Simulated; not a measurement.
# B_i (6-fold void) (+3) in a 54-atom cell of BP (F-43m)

How does the lattice of BP (F-43m) respond to B_i (6-fold void) at charge +3, and which states lie at the filling edge? The model is a cell of 54 host atoms with 1 B put in.

Method: plane-wave PAW DFT, r2SCAN; relaxation and single points of a defect supercell at fixed charge in a uniform background.

### Step 1. Starting point

The cell holds 55 atoms: 28 B and 27 P. Cell: a = 9.623 Å, b = 9.623 Å, c = 9.623 Å, α = 60.0°, β = 60.0°, γ = 60.0°. It derives from BP (space group F-43m). Nearest the centre at fractional (0.792, 0.125, 0.292): B55 at 0.00 Å, P38 at 1.88 Å, B3 at 1.88 Å, B45 at 1.88 Å, P50 at 1.88 Å, P20 at 1.88 Å, B39 at 1.88 Å, P52 at 2.95 Å. The cell carries charge +3.

As a file:

```xyz
55
Lattice="0.0000 6.8046 6.8046 6.8046 0.0000 6.8046 6.8046 6.8046 0.0000" Properties=species:S:1:pos:R:3 pbc="T T T"
B     0.0000    0.0000    0.0000
P     3.4023    3.4023    3.4023
B     2.2682    2.2682    0.0000
P     5.6705    5.6705    3.4023
B     4.5364    4.5364    0.0000
P     7.9386    7.9386    3.4023
B     2.2682    0.0000    2.2682
P     5.6705    3.4023    5.6705
B     4.5364    2.2682    2.2682
P     7.9386    5.6705    5.6705
B     6.8046    4.5364    2.2682
P    10.2068    7.9386    5.6705
B     4.5364    0.0000    4.5364
P     7.9386    3.4023    7.9386
B     6.8046    2.2682    4.5364
P    10.2068    5.6705    7.9386
B     9.0727    4.5364    4.5364
P    12.4750    7.9386    7.9386
B     0.0000    2.2682    2.2682
P     3.4023    5.6705    5.6705
B     2.2682    4.5364    2.2682
P     5.6705    7.9386    5.6705
B     4.5364    6.8046    2.2682
P     7.9386   10.2068    5.6705
B     2.2682    2.2682    4.5364
P     5.6705    5.6705    7.9386
B     4.5364    4.5364    4.5364
P     7.9386    7.9386    7.9386
B     6.8046    6.8046    4.5364
P    10.2068   10.2068    7.9386
B     4.5364    2.2682    6.8046
P     7.9386    5.6705   10.2068
B     6.8046    4.5364    6.8046
P    10.2068    7.9386   10.2068
B     9.0727    6.8046    6.8046
P    12.4750   10.2068   10.2068
B     0.0000    4.5364    4.5364
P     3.4023    7.9386    7.9386
B     2.2682    6.8046    4.5364
P     5.6705   10.2068    7.9386
B     4.5364    9.0727    4.5364
P     7.9386   12.4750    7.9386
B     2.2682    4.5364    6.8046
P     5.6705    7.9386   10.2068
B     4.5364    6.8046    6.8046
P     7.9386   10.2068   10.2068
B     6.8046    9.0727    6.8046
P    10.2068   12.4750   10.2068
B     4.5364    4.5364    9.0727
P     7.9386    7.9386   12.4750
B     6.8046    6.8046    9.0727
P    10.2068   10.2068   12.4750
B     9.0727    9.0727    9.0727
P    12.4750   12.4750   12.4750
B     2.8352    7.3716    6.2375
```

Known beforehand: the electronic dielectric constant, 9.31, and the static one, 9.42, computed on the host (DFPT, PBEsol, on the r2SCAN cell), and a cell off the functional's own equilibrium shifts the ionic part.

The cell's shortest repeat is 9.6 Å.

### Step 2. Geometry, r2SCAN

Random displacements of about 0.05 Å break the site symmetry at the start, so that the relaxation can reach a distorted minimum if there is one. Forces are taken on a 2×2×2 shifted mesh. The cell holds 3 electrons fewer than the neutral one, with a uniform background that keeps it neutral on the whole.

Contents of qp3.relax/input.yaml:

```yaml
crystal:
  lattice:
    - [0.0, 2.26818541, 2.26818541]
    - [2.26818541, 0.0, 2.26818541]
    - [2.26818541, 2.26818541, 0.0]
  atoms:
    - { symbol: B, position: [0.0, 0.0, 0.0] }
    - { symbol: P, position: [0.75, 0.75, 0.75] }
  supercell: [3, 3, 3]
  defects:
    - { interstitial: { symbol: B, position: [0.791667, 0.125, 0.291667] } }
total_charge: 3
basis:
  ecutwfc: 500
  xc_grid: 2
hamiltonian:
  xc: r2scan
  pseudopotentials: { kind: paw, paw: { folder: soft_1 } }
kpoints:
  mp_grid: { grid: [2, 2, 2], shift: [0.5, 0.5, 0.5] }
scf:
  occupations: { method: fixed }
  max_iter: 80
output:
  forces: true
  charged_corrections: { epsilon: 9.31, static_epsilon: 9.42 }
relax:
  f_tol: 0.02
  max_steps: 80
  random_displacement: { amplitude: 0.05, seed: 1399 }
checkpoint:
  write: "../qp3.relax.run"
  compress: false
  write_wavefunctions: true
  write_every: 100000
```

On the command line:

```console
> dft run input.yaml --threads 4 --pin off --max-ram 7536MiB --backend cpu --events-out ev --progress --plain --runs-dir out
```

Numbers of over 12 decimals in the logs are rounded to 6 here.

The log of the run:

```text
[... repeated set-up lines and file paths are left out, and long positions are rounded to six places ...]
Engine: dft, x86_64-unknown-linux-gnu
Pseudopotentials: kind: paw
Pseudopotential: B, paw, valence charge 3, recommended cutoff 500 eV (meta_gga), soft_1/B.paw
Pseudopotential: P, paw, valence charge 5, recommended cutoff 500 eV (meta_gga), soft_1/P.paw
Functional definition: r2SCAN
  parameter k0 = 0.174
  parameter k1 = 0.065
  parameter a1 = 4.9479
  exchange = r2scan_x(k0 = k0, k1 = k1, a1 = a1)
  correlation = r2scan_c
Crystal: 55 atoms, lattice volume = 630.129 Å³
Basis set: ecut = 500 eV, 16049 PW (Γ), exchange–correlation on 144×144×144 points (8 copies of the dense FFT grid, shifted against one another)
Bands: 163, of which v1, the nominal top of the filled ones, is band 108 counted from 1 (107 counted from 0)
Symmetry: 1 space group operations
k-points: 4 of 8 (time reversal used)
Non-local potential: B, projectors of the file, l = 0: 2, l = 1: 2, l = 2: 1
Non-local potential: P, projectors of the file, l = 0: 2, l = 1: 2, l = 2: 1
PAW form: soft (Blöchl's): semilocal exchange-correlation on the pseudo side does not see the compensation charge
PAW frozen core: B, regenerated for the run's functional (the file was generated under x = pbe(κ = 0.804, μ = 0.219515), c = pbe(β = 0.066725))
PAW frozen core: P, regenerated for the run's functional (the file was generated under x = pbe(κ = 0.804, μ = 0.219515), c = pbe(β = 0.066725))
PAW one-centre angular grid: B, 302 points (default); XC on 223 of its mesh's 2233 points in the sphere
PAW one-centre angular grid: P, 302 points (default); XC on 160 Gauss nodes
Initial density: superposition of atomic densities (chi_scale 0.1, normalization cell, long waves kept (reshape's long-wave potential 0.02 eV rms))
Initial wavefunctions: pseudopotential atomic-orbital guess
Functional: x = r2scan, c = r2scan; τ floored in thin density (d = 2e-4 eV/Å³)
SCF iter   1: F=—  HF=-24938.808667 eV  |F-HF|=—  |Δ(HF+E_count)|=         —  Δρ=8.64e-2  dr2=5.21e1  dr2_τ=5.62e0  ethr=3.10e-3  ⟨swp⟩=5.5  Hψ=2456  notcnv=0  defer=208
preconditioner: auto → Resta (q_TF=auto, 2.282 Å⁻¹)  ε∞=4.5  [insulator: Δε(μ)=0.208 eV  Ē_g=11.640 eV  n_scr=136 (ndim 8)  ℏωp=21.7 eV  f_vac=0.000  ε∞_Penn≈4.5]
SCF iter   2: F=—  HF=-24928.726588 eV  |F-HF|=—  |Δ(HF+E_count)|=    1.01e1  Δρ=4.30e-2  dr2=1.16e1  dr2_τ=2.41e-1  ethr=3.10e-3  ⟨swp⟩=3.0  Hψ=1135  notcnv=0  defer=212
SCF iter   3: F=—  HF=-24927.548769 eV  |F-HF|=—  |Δ(HF+E_count)|=    1.18e0  Δρ=8.83e-3  dr2=5.97e-1  dr2_τ=2.34e-2  ethr=3.10e-3  ⟨swp⟩=3.0  Hψ=786  notcnv=0  defer=212
SCF iter   4: F=—  HF=-24927.578604 eV  |F-HF|=—  |Δ(HF+E_count)|=   2.98e-2  Δρ=2.49e-3  dr2=1.13e-1  dr2_τ=5.13e-3  ethr=2.77e-4  ⟨swp⟩=3.0  Hψ=900  notcnv=0  defer=212
SCF iter   5: F=—  HF=-24927.570234 eV  |F-HF|=—  |Δ(HF+E_count)|=   8.37e-3  Δρ=9.93e-4  dr2=6.31e-3  dr2_τ=3.25e-4  ethr=5.21e-5  ⟨swp⟩=4.2  Hψ=897  notcnv=0  defer=212
SCF iter   6: F=—  HF=-24927.571610 eV  |F-HF|=—  |Δ(HF+E_count)|=   1.38e-3  Δρ=1.85e-4  dr2=2.79e-4  dr2_τ=1.69e-5  ethr=2.92e-6  ⟨swp⟩=3.2  Hψ=915  notcnv=0  defer=212
SCF iter   7: F=—  HF=-24927.571672 eV  |F-HF|=—  |Δ(HF+E_count)|=   6.22e-5  Δρ=4.38e-5  dr2=1.51e-5  dr2_τ=6.50e-7  ethr=1.29e-7  ⟨swp⟩=2.2  Hψ=940  notcnv=0  defer=212
SCF iter   8: F=-24927.571673 eV  HF=-24927.571673 eV  |F-HF|=1.63e-7  |Δ(HF+E_count)|=   3.95e-7  Δρ=6.95e-6  dr2=3.90e-7  dr2_τ=2.86e-8  ethr=4.63e-9  ⟨swp⟩=5.0  Hψ=2010  notcnv=0
SCF 1 converged in 8 iterations: F = -24927.571673 eV  dr2 = 3.90e-7
  greatest PAW one-centre occupation: 0.766 electrons in one spin orbital (limit 2), on the P atom at site 33 (counted from 0), in its partial waves of l = 0
relax step   1: F+E_penalty+E_count = -24927.57167258 eV  Δ(F+E_penalty+E_count) = +0.000e0 eV  max|allowed force component| = 3.756e0 eV/Å  Δτ_max = 0.0000 Å  (8 SCF iters, dr2 threshold 1.00e-5 eV, accepted)
[... the SCF cycles and remarks between the steps are left out from here to the last step ...]
relax step   2: F+E_penalty+E_count = -24929.42050912 eV  Δ(F+E_penalty+E_count) = -1.849e0 eV  max|allowed force component| = 1.687e0 eV/Å  Δτ_max = 0.0896 Å  (5 SCF iters, dr2 threshold 1.00e-4 eV, accepted)
relax step   3: F+E_penalty+E_count = -24929.97099826 eV  Δ(F+E_penalty+E_count) = -5.505e-1 eV  max|allowed force component| = 6.434e-1 eV/Å  Δτ_max = 0.2000 Å  (5 SCF iters, dr2 threshold 1.00e-4 eV, accepted)
relax step   4: F+E_penalty+E_count = -24930.07368722 eV  Δ(F+E_penalty+E_count) = -1.027e-1 eV  max|allowed force component| = 3.221e-1 eV/Å  Δτ_max = 0.1428 Å  (5 SCF iters, dr2 threshold 6.02e-5 eV, accepted)
relax step   5: F+E_penalty+E_count = -24930.09593546 eV  Δ(F+E_penalty+E_count) = -2.225e-2 eV  max|allowed force component| = 1.242e-1 eV/Å  Δτ_max = 0.0777 Å  (4 SCF iters, dr2 threshold 1.51e-5 eV, accepted)
relax step   6: F+E_penalty+E_count = -24930.10214029 eV  Δ(F+E_penalty+E_count) = -6.205e-3 eV  max|allowed force component| = 2.257e-2 eV/Å  Δτ_max = 0.0106 Å  (5 SCF iters, dr2 threshold 2.29e-6 eV, accepted)
SCF iter   1: F=—  HF=-24930.102570 eV  |F-HF|=—  |Δ(HF+E_count)|=         —  Δρ=1.97e-4  dr2=2.43e-4  dr2_τ=1.09e-4  ethr=1.34e-6  ⟨swp⟩=5.0  Hψ=1304  notcnv=0  defer=212
SCF iter   2: F=—  HF=-24930.102614 eV  |F-HF|=—  |Δ(HF+E_count)|=   4.42e-5  Δρ=1.05e-4  dr2=5.70e-5  dr2_τ=4.41e-7  ethr=1.12e-7  ⟨swp⟩=2.0  Hψ=1035  notcnv=0  defer=212
SCF iter   3: F=—  HF=-24930.102400 eV  |F-HF|=—  |Δ(HF+E_count)|=   2.14e-4  Δρ=1.72e-5  dr2=1.96e-6  dr2_τ=6.66e-8  ethr=2.64e-8  ⟨swp⟩=2.0  Hψ=883  notcnv=0  defer=212
SCF iter   4: F=—  HF=-24930.102400 eV  |F-HF|=—  |Δ(HF+E_count)|=   2.31e-7  Δρ=5.58e-6  dr2=4.73e-7  dr2_τ=1.70e-8  ethr=9.08e-10  ⟨swp⟩=2.2  Hψ=776  notcnv=0  defer=212
SCF iter   5: F=-24930.102400 eV  HF=-24930.102400 eV  |F-HF|=3.78e-9  |Δ(HF+E_count)|=   2.50e-8  Δρ=1.65e-6  dr2=1.66e-8  dr2_τ=6.47e-10  ethr=4.63e-11  ⟨swp⟩=3.2  Hψ=2302  notcnv=0
SCF 7 converged in 5 iterations: F = -24930.102400 eV  dr2 = 1.66e-8
relax step   7: F+E_penalty+E_count = -24930.10240023 eV  Δ(F+E_penalty+E_count) = -2.599e-4 eV  max|allowed force component| = 8.651e-3 eV/Å  Δτ_max = 0.0065 Å  (5 SCF iters, accepted)
NSCF: frozen V_eff on 4 k-points
the band table was solved once a step of the walk had ended and its energy, with any forces and stress, was formed, with the checks that follow a solve (4037 applications of the Hamiltonian). They found nothing against the state; [...]
iter 1 solved again at ethr=7.71e-12 eV; its pass at ethr=3.10e-3 eV (dr2=1.66e-8 eV) is discarded
SCF iter   1: F=—  HF=-24930.102400 eV  |F-HF|=—  |Δ(HF+E_count)|=         —  Δρ=1.65e-6  dr2=1.66e-8  dr2_τ=6.48e-10  ethr=7.71e-12  ⟨swp⟩=1.0  Hψ=1820  notcnv=0
SCF iter   2: F=-24930.102400 eV  HF=-24930.102400 eV  |F-HF|=2.88e-9  |Δ(HF+E_count)|=   3.88e-9  Δρ=1.02e-6  dr2=5.68e-9  dr2_τ=1.26e-10  ethr=7.69e-12  ⟨swp⟩=3.0  Hψ=1295  notcnv=0
SCF 8 converged in 2 iterations: F = -24930.102400 eV  dr2 = 5.68e-9
NSCF: frozen V_eff on 4 k-points
the band table was solved once a step of the walk had ended and its energy, with any forces and stress, was formed, with the checks that follow a solve (2470 applications of the Hamiltonian). They found nothing against the state; [...]
SCF converged after 2 iterations
Free energy (F): -24930.102400 eV
Harris-Foulkes:  -24930.102400 eV  (|F-HF|=2.88e-9)
Internal energy: -24930.102400 eV  (E = F + TS)
E sigma→0 (E₀):  -24930.102400 eV
Fermi energy:    9.112869 eV
--- Per-component energies (eV) ---
  E_band       = 521.951054
  E_kinetic    = 3257.587875
  E_local      = -1632.142196  (includes V_loc(G=0)·N_el)
  E_nonlocal   = 1048.401837
  E_hartree    = 465.303221
  E_xc         = -2740.310380
  E_vxc        = -2939.495865  (∫ρ·V_xc dr)
  E_paw        = -17508.816951  (= ΣΔE_a)
  E_vpaw       = -276.385691  (= ΣTr[D̂ρ^β])
  E_aug_tail   = 0.000008  (compensation charges beyond the density's cutoff)
  E_vtau       = 133.378613  (kinetic-family band-sum trace: ∫τ·v_τ [+ j·A + Jᵃ·Aᵃ] dr)
  E_ewald      = -7817.156691
  E_core_change = -2.969123  (= ΣΔE_core)
  E_smearing   = -0.000000  (= −TS)
  E_closure    = 0.000000  (closes the sum)
  E_deformation_potential = 49.386443  (in the stress; not in F)
  Σ components = -24930.102400   (vs F -24930.102400, Δ=0.00e0)
--- Forces (eV/Å), atoms counted from 1 ---
  atom   1  B      0.00149066    -0.00115927     0.00068022
  atom   2  P      0.00369106    -0.00363734    -0.00065586
  atom   3  B     -0.00175091    -0.00353776    -0.00026662
  [... 16 atoms left out ...]
  atom  20  P     -0.00302307    -0.00039797    -0.00201333
  [... 1 atom left out ...]
  atom  22  P      0.00548570     0.00189703    -0.00082254
  [... 15 atoms left out ...]
  atom  38  P      0.00222617     0.00259992     0.00079798
  atom  39  B      0.00005867     0.00030848     0.00385097
  [... 1 atom left out ...]
  atom  41  B      0.00082631     0.00021736    -0.00020274
  [... 3 atoms left out ...]
  atom  45  B     -0.00230468     0.00088830     0.00252580
  [... 4 atoms left out ...]
  atom  50  P      0.00146515     0.00131575    -0.00351819
  [... 1 atom left out ...]
  atom  52  P      0.00293564     0.00444312    -0.00629580
  [... 2 atoms left out ...]
  atom  55  B      0.00603377    -0.00072558     0.00234633
  max |Σ_I F_I| component: 2.55e-3 eV/Å
--- Charged-cell corrections in eV (Makov–Payne, q = +3.000 e, ε = 9.420) ---
  F (periodic)     = -24930.102400  (uncorrected; the corrections below are reported, never added to it)
  E_corr1          = +2.317447  (monopole, q²α_M/2εL)
  F Makov-Payne    = -24927.784953  (F + E_corr1; no measured alignment; for a localised charge, not one spread in a band: unchecked)
  no potential alignment in this run, which stands beside a crystal: run the host's input off dft write-host-input, and read the two finished runs by dft place-levels (neither reads a slab, a wire or a sheet, whose cell leaves a vacuum)
--- Band table (eV) ---
  k-point 0: bands = ["-7.3869", "-6.2060", "-5.5679", "-5.3832", [... 155 left out ...] "15.4491", "15.6820", "15.7426", "16.4029"]
  k-point 1: bands = ["-7.2939", "-6.1998", "-5.9263", "-5.5842", [... 155 left out ...] "15.6594", "15.7870", "15.8240", "15.8968"]
  [... further k-points left out ...]
--- Relaxed structure (7 steps of the walk, 7 accepted, 0 SCFs on fresh bases) ---
  F+E_penalty+E_count = -24930.10240023 eV   max|allowed force component| = 8.651e-3 eV/Å
  atoms:
    - { symbol: B, position: [0.002999, 0.002200, -0.008156] }
    - { symbol: P, position: [0.250677, 0.250289, 0.248108] }
    - { symbol: B, position: [-0.006481, 0.002584, 0.335042] }
    [... 16 atoms left out ...]
    - { symbol: P, position: [0.576424, 0.259118, 0.238381] }
    [... 1 atom left out ...]
    - { symbol: P, position: [0.581065, 0.246014, 0.591547] }
    [... 15 atoms left out ...]
    - { symbol: P, position: [0.925797, 0.259709, 0.237949] }
    - { symbol: B, position: [0.668486, 0.002473, 0.334223] }
    [... 1 atom left out ...]
    - { symbol: B, position: [0.662856, -0.003204, 0.676608] }
    [... 3 atoms left out ...]
    - { symbol: B, position: [0.668665, 0.327332, 0.335066] }
    [... 4 atoms left out ...]
    - { symbol: P, position: [0.925186, 0.910396, 0.238309] }
    [... 1 atom left out ...]
    - { symbol: P, position: [0.912090, 0.915011, 0.591538] }
    [... 2 atoms left out ...]
    - { symbol: B, position: [0.776158, 0.109846, 0.339144] }
```

The job ended after 3.1 min (4 threads of Intel Xeon Platinum 8259CL at 2.50GHz (Skylake/Cascade Lake), shared host; peak memory 3 GiB; 11 min of CPU time).

Step by step:

```csv
step,energy less that of the first step (eV),largest force component (eV/Å)
1,0.0000,3.7557
2,-1.8488,1.6872
3,-2.3993,0.6434
4,-2.5020,0.3221
5,-2.5243,0.1242
6,-2.5305,0.0226
7,-2.5307,0.0087
```

The atoms that moved most (Å, from the sites as typed, ahead of the random displacement, the mean shift of all atoms taken out):

```csv
atom,dx,dy,dz,length
B55,0.218,0.219,-0.208,0.372
P38,-0.018,-0.018,0.129,0.132
P50,-0.124,-0.020,0.016,0.127
P20,-0.019,-0.124,0.016,0.127
B41,0.044,0.044,-0.047,0.077
B7,-0.037,-0.037,0.046,0.069
P36,0.038,0.038,-0.042,0.068
B1,-0.043,-0.033,0.036,0.065
```

The largest force component ends at 0.0087 eV/Å, within the tolerance of 0.02 eV/Å. The energy fell by 2.53 eV, counted from the randomly displaced start.

Neighbours of B55 at the end:

```csv
atom,distance (Å)
B3,1.800
B45,1.801
B39,1.820
P38,2.091
P50,2.098
P20,2.099
B41,2.652
P52,2.701
P22,2.703
P34,2.707
```

(Continued in part 2 of 2.)

[Logs are printed without paths, hosts, clocks, repeated set-up lines and the standing remarks that a program may print on its own settings, such as how far it seeks lower states.]

[Hosts, paths, dates, database ids (printed as entryN), source tags and the programs' standing remarks are cut or masked in the printed files.]

[A defect's name tells the site on which it was built; relaxed atoms can leave that site.]

[For some hosts the program warned that the k-mesh of the response run may be too coarse for force constants and the static dielectric constant; such warnings are not shown here.]
